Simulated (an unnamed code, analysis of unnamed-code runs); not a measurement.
# A hop of O in B2O3 (Cmc2_1), charge +2, part 2 of 3

Aim: the barrier of one jump in B2O3 (Cmc2_1) at charge +2: V_O hop (2.4 Å). The model is a cell of 120 host atoms with 1 O taken out; O is the atom that moves.

unnamed code; plane-wave PAW DFT, PBEsol; nudged elastic band between two relaxed defect structures at fixed charge in a uniform background.

So far: The starting structure; Relaxation of the start point, charge +2.

### Step 3. Relaxation of the end point, charge +2

Level of this step: plane-wave PAW DFT, PBEsol; relaxation of all atoms of a defect supercell at fixed charge in a uniform background (unnamed code).

The end point is relaxed in the same cell and settings, so that the two energies compare. Atoms more than 3.2 Å from the middle of the hop start where the first relaxation left them, the nearer ones on or close to their ideal places, with small random displacements.

File qp2_c120k1s.end/input.yaml:

```yaml
crystal:
  lattice:
    - [7.82613652, -4.62425029, 0.0]
    - [7.82613652, 4.62425029, 0.0]
    - [0.0, 0.0, 12.40321566]
  atoms:
    - { symbol: B, position: [0.00252674, 0.16221235, 0.18837639] }
    - { symbol: B, position: [0.49765425, 0.3378081, 0.02139795] }
[... 11 atom lines left out ...]
    - { symbol: B, position: [0.33802577, 0.49683725, 0.52256367] }
[... 5 atom lines left out ...]
    - { symbol: O, position: [0.16984879, 0.0395566, 0.47286819] }
[... 18 atom lines left out ...]
    - { symbol: O, position: [0.33015121, 0.9604434, 0.30620152] }
[... 2 atom lines left out ...]
    - { symbol: B, position: [0.49683725, 0.83802577, 0.355897] }
[... 1 atom line left out ...]
    - { symbol: B, position: [0.33802577, 0.99683725, 0.52256367] }
[... 1 atom line left out ...]
    - { symbol: O, position: [0.377441, 0.622559, 0.500062] }
[... 1 atom line left out ...]
    - { symbol: O, position: [0.33015121, 0.9604434, 0.63953485] }
[... 48 atom lines left out ...]
    - { symbol: O, position: [0.5395566, 0.66984879, 0.30620152] }
[... 2 atom lines left out ...]
    - { symbol: B, position: [0.50316275, 0.66197423, 0.52256367] }
[... 1 atom line left out ...]
    - { symbol: B, position: [0.66197423, 0.50316275, 0.355897] }
[... 4 atom lines left out ...]
    - { symbol: O, position: [0.5395566, 0.66984879, 0.63953485] }
[... 1 atom line left out ...]
    - { symbol: O, position: [0.66984879, 0.5395566, 0.47286819] }
[... 9 atom lines left out ...]
    - { symbol: O, position: [0.67030917, 0.53895412, 0.8053124] }
total_charge: 2
basis:
  ecutwfc: 420
  xc_grid: 2
hamiltonian:
  xc: pbesol
kpoints:
  mp_grid: { grid: [1, 1, 1], shift: [0.25, 0.25, 0.25] }
scf:
  occupations: { method: fixed }
  max_iter: 150
output:
  forces: true
relax:
  f_tol: 0.02
  max_steps: 70
  random_displacement: { amplitude: 0.01, seed: 1369 }
```

On the command line:

```
dft run input.yaml --threads 4 --pin off --max-ram 14131MiB --backend cpu --events-out ev --progress --plain --runs-dir out
```

Numbers of over 12 decimals in the logs are rounded to 6 here.

Log:

```text
[...]
Crystal: 119 atoms, lattice volume = 897.745 Å³
Basis set: ecut = 420 eV, 17557 PW (Γ), exchange–correlation on 128×128×180 points (8 copies of the dense FFT grid, shifted against one another)
Bands: 403, of which v1, the nominal top of the filled ones, is band 284 counted from 1 (283 counted from 0)
Symmetry: 1 space group operations
k-points: 1
[...]
SCF iter   1: F=—  HF=-47267.135426 eV  |F-HF|=—  |Δ(HF+E_count)|=         —  Δρ=1.07e-2  dr2=3.64e0  ethr=1.77e-3  ⟨swp⟩=5.0  Hψ=1301  notcnv=0  defer=116
[...]
SCF iter  11: F=-47266.156182 eV  HF=-47266.156184 eV  |F-HF|=2.08e-6  |Δ(HF+E_count)|=   1.55e-5  Δρ=1.81e-5  dr2=3.00e-6  ethr=1.76e-9  ⟨swp⟩=3.0  Hψ=1172  notcnv=0
SCF 1 converged in 11 iterations: F = -47266.156182 eV  dr2 = 3.00e-6
[...]
F+E_penalty+E_count = -47271.24372193 eV   max|allowed force component| = 9.459e-3 eV/Å
  atoms:
    - { symbol: B, position: [0.001937, 0.163129, 0.189132] }
    - { symbol: B, position: [0.497516, 0.337466, 0.021047] }
    [... 11 atoms left out ...]
    - { symbol: B, position: [0.332556, 0.493184, 0.522949] }
    [... 5 atoms left out ...]
    - { symbol: O, position: [0.171569, 0.044013, 0.475397] }
    [... 21 atoms left out ...]
    - { symbol: B, position: [0.505853, 0.838629, 0.324885] }
    [... 1 atom left out ...]
    - { symbol: B, position: [0.304286, 1.042936, 0.537657] }
    [... 1 atom left out ...]
    - { symbol: O, position: [0.382230, 0.617170, 0.501928] }
    [... 1 atom left out ...]
    - { symbol: O, position: [0.326813, 0.964328, 0.638714] }
    [... 48 atoms left out ...]
    - { symbol: O, position: [0.536668, 0.672229, 0.304824] }
    [... 2 atoms left out ...]
    - { symbol: B, position: [0.523041, 0.607017, 0.539802] }
    [... 6 atoms left out ...]
    - { symbol: O, position: [0.540909, 0.667984, 0.641501] }
    [... 1 atom left out ...]
    - { symbol: O, position: [0.667619, 0.545963, 0.474800] }
    [... 10 atoms left out ...]
[key lines of the parts left out:]
SCF converged after 5 iterations
Free energy (F): -47271.243722 eV
Fermi energy:    5.775031 eV
```

The job ended after 2.2 min (4 threads of Arm Neoverse V1, shared host; peak memory 1.8 GiB; 8.4 min of CPU time).

Step by step:

```tsv
step	energy less that of the first step (eV)	largest force component (eV/Å)
1	0.0000	4.6463
2	-2.7879	3.9808
3	-4.4547	4.6558
4	-4.9970	0.4231
5	-5.0400	0.4734
6	-5.0843	0.0741
7	-5.0873	0.0271
8	-5.0875	0.0095
```

The atoms that moved most (Å, from the sites as typed, ahead of the random displacement):

```tsv
atom	dx	dy	dz	length
B100	-0.274	-0.346	0.214	0.491
B44	0.097	0.369	0.187	0.425
B42	0.076	-0.039	-0.384	0.394
O105	0.000	-0.043	0.113	0.121
O15	-0.008	-0.098	-0.061	0.116
B70	0.073	0.053	-0.022	0.093
B73	0.025	0.080	0.008	0.084
B52	0.029	-0.056	-0.039	0.074
```

Neighbours of O46 at the end:

```tsv
atom	distance (Å)
B100	1.324
B14	1.426
O109	2.375
O49	2.381
O17	2.397
O19	2.422
O107	2.436
B12	2.881
B102	2.882
```

Numbers from this step:

```yaml
free_energy: -47271.2437 eV
r_m_s_move_of_the_farther_half_of_the_atoms: 0.01914 Å
largest_move_from_the_ideal_geometry_of_this_structure_a_common_shift_of_the_far_atoms_taken_out: 0.4914 Å
```

The relaxation gained 5.088 eV and ended with a largest force component of 0.0095 eV/Å. The end lies 0.843 eV above the start.

(Continued in part 3 of 3.)

[Logs are printed without paths, hosts, clocks, repeated set-up lines and the standing remarks that a program may print on its own settings, such as how far it seeks lower states.]

[Hosts, paths, dates, database ids (printed as entryN), source tags and the programs' standing remarks are cut or masked in the printed files.]
